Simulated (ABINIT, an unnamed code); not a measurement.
Ba2H6Ru (Fm-3m), treated twice.

Symmetry: Fm-3m, No. 225, cubic system. Conventional cell: a = 8.067 Å, b = 8.067 Å, c = 8.067 Å, α = 90.00°, β = 90.00°, γ = 90.00°. Ba has 12 H at 2.87 Å nearest. H has 1 Ru at 1.73 Å and 4 H at 2.44 Å and 4 Ba at 2.87 Å nearest. Ru has 6 H at 1.73 Å nearest. Farther neighbours are not listed.

```
Ba H Ru
1.0
     0.00000    4.03365    4.03365
     4.03365    0.00000    4.03365
     4.03365    4.03365    0.00000
Ba H Ru
2 6 1
Direct
  0.75000 0.75000 0.75000
  0.25000 0.25000 0.25000
  0.78577 0.78577 0.21423
  0.21423 0.78577 0.21423
  0.78577 0.21423 0.21423
  0.21423 0.21423 0.78577
  0.78577 0.21423 0.78577
  0.21423 0.78577 0.78577
  0.00000 0.00000 0.00000
```

The cell and positions are those that the Materials Project relaxed with its own functionals (PBE, PBE+U or r2SCAN), kept fixed. Spin-orbit coupling is left out unless a run names it.

The first (ABINIT, G0W0 on LDA, norm-conserving files, 2×2×2 mesh, 107 bands, screening to 114.3 eV, Godby-Needs plasmon pole) moved the gap on the mesh from 1.68 eV to 2.53 eV.

Question: What gap does the second give (unnamed code, G0W0 on LDA, PAW, 2×2×2 mesh, 107 bands, screening to 114.29 eV, contour deformation)?

2.55 eV, that is +0.01 eV from the first. The starting gaps already differ by +0.02 eV, and the corrections by −0.01 eV.

In the G0W0 run levels were corrected at 2 k points alone, so a gap called «on the mesh» is the least over those, and an edge elsewhere would be missed.

The 2×2×2 mesh is coarse for this cell (its supercell is 11 Å along the shortest edge). The RPA ε∞ on it, from the LDA start, is 4.64; such meshes misread the long-range screening, most where the gap is narrow.

Measured cost of this study's runs, whether or not they are used above (LDA, Ba2H6Ru, 9 atoms), on shared hosts:

| program | run | k-mesh | cutoff | bands | empty bands | screening cutoff | frequencies | hardware | wall time |
| --- | --- | --- | --- | --- | --- | --- | --- | --- | --- |
| unnamed code | G0W0 | 2×2×2 | 420 eV | – | 86 | 114.3 eV | contour deformation | 4 threads of Intel Xeon 6975P-C (Granite Rapids) | 1.4 s |

Each time is that of one step. Some steps read the files of earlier runs, which need not all be listed here.

[Paths, hosts, dates, memory and timing lines, banners, echoed tables and standing remarks are left out of the program output.]

[Logs are printed without paths, hosts, clocks, repeated set-up lines and the standing remarks that a program may print on its own settings, such as how far it seeks lower states.]

[Runs of the session that timed out or met a known fault of the program may be left out.]

[Hosts, paths, dates, database ids (printed as entryN), source tags and the programs' standing remarks are cut or masked in the printed files.]

[G0W0 gaps are taken among the corrected bands and points alone; a level outside them can change the order at an edge.]

[Where the unnamed code stands beside ABINIT at settings called matched, ABINIT's density can come from a denser mesh and the files from another edition; pairs whose starting gaps differed by over 0.03 eV were left out, so agreement reads better than it is.]
